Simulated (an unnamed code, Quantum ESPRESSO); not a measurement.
# Polarisability and absorbance of two-dimensional SiSe2 (model structure), part 2 of 4

Wanted: the polarisability per area and the absorbance of a SiSe2 (model structure) sheet. The cell was made here by substitution or stacking, whether or not such a phase is known. The cell is first relaxed with the unnamed code.

Quantum ESPRESSO 7.5; DFT, PBE, plane waves with norm-conserving potentials (PseudoDojo), scalar-relativistic, independent-particle optical response without local fields and without the non-local commutator.

So far: The structure; Relaxation.

## 3. Ground state

The self-consistent density comes first; it also tells whether there is a gap, which decides the occupations and the need for a Drude term.

This step: DFT, PBE, plane waves with norm-conserving potentials (PseudoDojo), scalar-relativistic, ground state (Quantum ESPRESSO 7.5).

The cell differs from the one that the last finished run ended in (c 29.505 → 19.056 Å).

scf.in

```
&control
  calculation = 'scf'
  prefix = 'x'
  outdir = './tmp'
  pseudo_dir = './'
  verbosity = 'high'
/
&system
  ibrav = 0
  nat = 3
  ntyp = 2
  ecutwfc = 70
  occupations = 'smearing'
  smearing = 'fd'
  degauss = 0.003675
  nbnd = 22
/
&electrons
  conv_thr = 1e-09
  electron_maxstep = 100
/
ATOMIC_SPECIES
  Se 1.0 Se.upf
  Si 1.0 Si.upf
CELL_PARAMETERS angstrom
  3.509725550719 0.000000002864 0.000000000000
  -1.754862777840 3.039511485802 0.000000000000
  0.000000000000 0.000000000000 19.055728000000
ATOMIC_POSITIONS crystal
  Se 0.333333333333 0.666666666667 0.424672191800
  Se 0.666666666667 0.333333333333 0.575327808200
  Si 1.000000000000 0.000000000000 0.500000000000
K_POINTS automatic
  7 7 1 0 0 0
```

Command:

```bash
mpirun -n 4 pw.x -nk 4 -in scf.in
```

Output:

```text
for quantum simulation of materials; please cite

     using ibrav=0 with symmetry is DISCOURAGED, use correct ibrav instead

     G-vector sticks info
     --------------------
     sticks:   dense  smooth     PW     G-vecs:    dense   smooth      PW
     Sum         847     847    241               108725   108725   16495

     Using Slab Decomposition

     bravais-lattice index     =            0
     lattice parameter (alat)  =       6.6324  a.u.
     unit-cell volume          =    1371.8262 (a.u.)^3
     number of atoms/cell      =            3
     number of atomic types    =            2
     number of electrons       =        36.00
     number of Kohn-Sham states=           22
     kinetic-energy cutoff     =      70.0000  Ry
     charge density cutoff     =     280.0000  Ry
     scf convergence threshold =      1.0E-09
     mixing beta               =       0.7000
     number of iterations used =            8  plain     mixing
     Exchange-correlation= PBE
                           (   1   4   3   4   0   0   0)

     celldm(1)=   6.632420  celldm(2)=   0.000000  celldm(3)=   0.000000
     celldm(4)=   0.000000  celldm(5)=   0.000000  celldm(6)=   0.000000

     crystal axes: (cart. coord. in units of alat)
               a(1) = (   1.000000   0.000000   0.000000 )
               a(2) = (  -0.500000   0.866025   0.000000 )
               a(3) = (   0.000000   0.000000   5.429407 )

     reciprocal axes: (cart. coord. in units 2 pi/alat)
               b(1) = (  1.000000  0.577350 -0.000000 )
               b(2) = ( -0.000000  1.154701  0.000000 )
               b(3) = (  0.000000 -0.000000  0.184182 )

     ./Se.upf
     Pseudo is Norm-conserving + core correction, Zval = 16.0
     Generated using ONCVPSP code by D. R. Hamann
     Using radial grid of 1214 points,  6 beta functions with:
                l(1) =   0
                l(2) =   0
                l(3) =   1
                l(4) =   1
                l(5) =   2
                l(6) =   2

     ./Si.upf
     Pseudo is Norm-conserving + core correction, Zval =  4.0
     Generated using ONCVPSP code by D. R. Hamann
     Using radial grid of 1510 points,  6 beta functions with:
                l(1) =   0
                l(2) =   0
                l(3) =   1
                l(4) =   1
                l(5) =   2
                l(6) =   2

     atomic species   valence    mass     pseudopotential
     Se               16.00     1.00000     Se( 1.00)
     Si                4.00     1.00000     Si( 1.00)

     12 Sym. Ops., with inversion, found

                                    s                        frac. trans.

     [... symmetry matrices left out ...]
   Cartesian axes

     site n.     atom                  positions (alat units)
         1        Se     tau(   1) = (  -0.0000000   0.5773503   2.3057181  )
         2        Se     tau(   2) = (   0.5000000   0.2886751   3.1236888  )
         3        Si     tau(   3) = (   1.0000000   0.0000000   2.7147034  )

   Crystallographic axes

     site n.     atom                  positions (cryst. coord.)
         1        Se     tau(   1) = (  0.3333333  0.6666667  0.4246722  )
         2        Se     tau(   2) = (  0.6666667  0.3333333  0.5753278  )
         3        Si     tau(   3) = (  1.0000000  0.0000000  0.5000000  )

     number of k points=     8  Fermi-Dirac smearing, width (Ry)=  0.0037
                       cart. coord. in units 2pi/alat
        k(    1) = (   0.0000000   0.0000000   0.0000000), wk =   0.0408163
        k(    2) = (  -0.0000000   0.1649572   0.0000000), wk =   0.2448980
        k(    3) = (  -0.0000000   0.3299144   0.0000000), wk =   0.2448980
        k(    4) = (  -0.0000000   0.4948717   0.0000000), wk =   0.2448980
        k(    5) = (   0.1428571   0.2474358   0.0000000), wk =   0.2448980
        k(    6) = (   0.1428571   0.4123930   0.0000000), wk =   0.4897959
        k(    7) = (   0.1428571   0.5773503   0.0000000), wk =   0.2448980
        k(    8) = (   0.2857143   0.4948717   0.0000000), wk =   0.2448980

                       cryst. coord.
        k(    1) = (   0.0000000   0.0000000   0.0000000), wk =   0.0408163
        k(    2) = (   0.0000000   0.1428571   0.0000000), wk =   0.2448980
        k(    3) = (   0.0000000   0.2857143   0.0000000), wk =   0.2448980
        k(    4) = (   0.0000000   0.4285714   0.0000000), wk =   0.2448980
        k(    5) = (   0.1428571   0.1428571   0.0000000), wk =   0.2448980
        k(    6) = (   0.1428571   0.2857143   0.0000000), wk =   0.4897959
        k(    7) = (   0.1428571   0.4285714   0.0000000), wk =   0.2448980
        k(    8) = (   0.2857143   0.2857143   0.0000000), wk =   0.2448980

     Dense  grid:   108725 G-vectors     FFT dimensions: (  36,  36, 192)

     Initial potential from superposition of free atoms

     starting charge      35.9992, renormalised to      36.0000

     negative rho (up, down):  1.714E-05 0.000E+00
     Starting wfcs are   22 randomized atomic wfcs

     Self-consistent Calculation

     iteration #  1     ecut=    70.00 Ry     beta= 0.70
     Davidson diagonalization with overlap

------------------
     ethr =  1.00E-02,  avg # of iterations =  4.4

     Threshold (ethr) on eigenvalues was too large:
     Diagonalizing with lowered threshold

     Davidson diagonalization with overlap

------------------
     ethr =  1.13E-04,  avg # of iterations =  7.6

     negative rho (up, down):  2.046E-06 0.000E+00

     total energy              =    -493.46116104 Ry
     estimated scf accuracy    <       0.04243541 Ry

     iteration #  2     ecut=    70.00 Ry     beta= 0.70
     Davidson diagonalization with overlap

------------------
     ethr =  1.18E-04,  avg # of iterations =  3.1

     negative rho (up, down):  5.849E-08 0.000E+00

     total energy              =    -493.46596005 Ry
     estimated scf accuracy    <       0.00354437 Ry

     iteration #  3     ecut=    70.00 Ry     beta= 0.70
     Davidson diagonalization with overlap

------------------
     ethr =  9.85E-06,  avg # of iterations =  3.9

     total energy              =    -493.46644175 Ry
     estimated scf accuracy    <       0.00067127 Ry

     iteration #  4     ecut=    70.00 Ry     beta= 0.70
     Davidson diagonalization with overlap

------------------
     ethr =  1.86E-06,  avg # of iterations =  6.9

     total energy              =    -493.46656077 Ry
     estimated scf accuracy    <       0.00055351 Ry

     iteration #  5     ecut=    70.00 Ry     beta= 0.70
     Davidson diagonalization with overlap

------------------
     ethr =  1.54E-06,  avg # of iterations =  2.5

     total energy              =    -493.46666419 Ry
     estimated scf accuracy    <       0.00000307 Ry

     iteration #  6     ecut=    70.00 Ry     beta= 0.70
     Davidson diagonalization with overlap

------------------
     ethr =  8.52E-09,  avg # of iterations =  4.0

     total energy              =    -493.46666565 Ry
     estimated scf accuracy    <       0.00000087 Ry

     iteration #  7     ecut=    70.00 Ry     beta= 0.70
     Davidson diagonalization with overlap

------------------
     ethr =  2.40E-09,  avg # of iterations =  2.0

     total energy              =    -493.46666581 Ry
     estimated scf accuracy    <          6.8E-09 Ry

     iteration #  8     ecut=    70.00 Ry     beta= 0.70
     Davidson diagonalization with overlap

------------------
     ethr =  1.90E-11,  avg # of iterations =  4.4

     total energy              =    -493.46666582 Ry
     estimated scf accuracy    <          1.8E-09 Ry

     iteration #  9     ecut=    70.00 Ry     beta= 0.70
     Davidson diagonalization with overlap

------------------
     ethr =  5.06E-12,  avg # of iterations =  2.1

     End of self-consistent calculation

          k = 0.0000 0.0000 0.0000 ( 13553 PWs)   bands (ev):

   -48.3517 -48.3517 -48.3509 -48.3509 -48.2913 -48.2913 -48.2895 -48.2895
   -48.2730 -48.2725 -16.1116 -14.1437  -7.1578  -2.6234  -1.7273  -1.7273
    -1.5362  -1.5362   1.0038   2.2689   3.1194   3.1194

     occupation numbers
     1.0000   1.0000   1.0000   1.0000   1.0000   1.0000   1.0000   1.0000
     1.0000   1.0000   1.0000   1.0000   1.0000   1.0000   1.0000   1.0000
     1.0000   1.0000   0.0000   0.0000   0.0000   0.0000

          k =-0.0000 0.1650 0.0000 ( 13531 PWs)   bands (ev):

   -48.3510 -48.3509 -48.3503 -48.3500 -48.2912 -48.2911 -48.2900 -48.2897
   -48.2723 -48.2722 -15.8531 -13.9729  -7.1185  -3.7983  -2.6399  -2.5703
    -2.4805  -1.2076   1.6505   2.7529   3.5971   3.8508

     occupation numbers
     1.0000   1.0000   1.0000   1.0000   1.0000   1.0000   1.0000   1.0000
     1.0000   1.0000   1.0000   1.0000   1.0000   1.0000   1.0000   1.0000
     1.0000   0.9979   0.0000   0.0000   0.0000   0.0000

     [... further k points left out ...]

     the Fermi energy is    -0.9002 ev

!    total energy              =    -493.46666582 Ry
     estimated scf accuracy    <          9.5E-11 Ry
     smearing contrib. (-TS)   =      -0.00002763 Ry
     internal energy E=F+TS    =    -493.46663819 Ry

     The total energy is F=E-TS. E is the sum of the following terms:
     one-electron contribution =   -1672.21024012 Ry
     hartree contribution      =     832.25356818 Ry
     xc contribution           =     -99.99113716 Ry
     ewald contribution        =     446.48117090 Ry

     convergence has been achieved in   9 iterations

     XML data file, charge density, pseudopotentials, collected wavefunctions

=------------------------------------------------------------------------------=
   JOB DONE.
=------------------------------------------------------------------------------=
```

This step gave:

- total energy: -493.5 Ry
- gap on the k-mesh: 0.6146 eV
- direct gap on the mesh: 1.179 eV

There is a gap, 0.61 eV on this mesh (points off the mesh can give less), so no carriers' term is needed.

(Part 2 of 4 ends here.)

[Machine, clock, banner and «Message from routine» lines are left out of the logs.]

[Logs are printed without paths, hosts, clocks, repeated set-up lines and the standing remarks that a program may print on its own settings, such as how far it seeks lower states.]

[Hosts, paths, dates, database ids (printed as entryN), source tags and the programs' standing remarks are cut or masked in the printed files.]
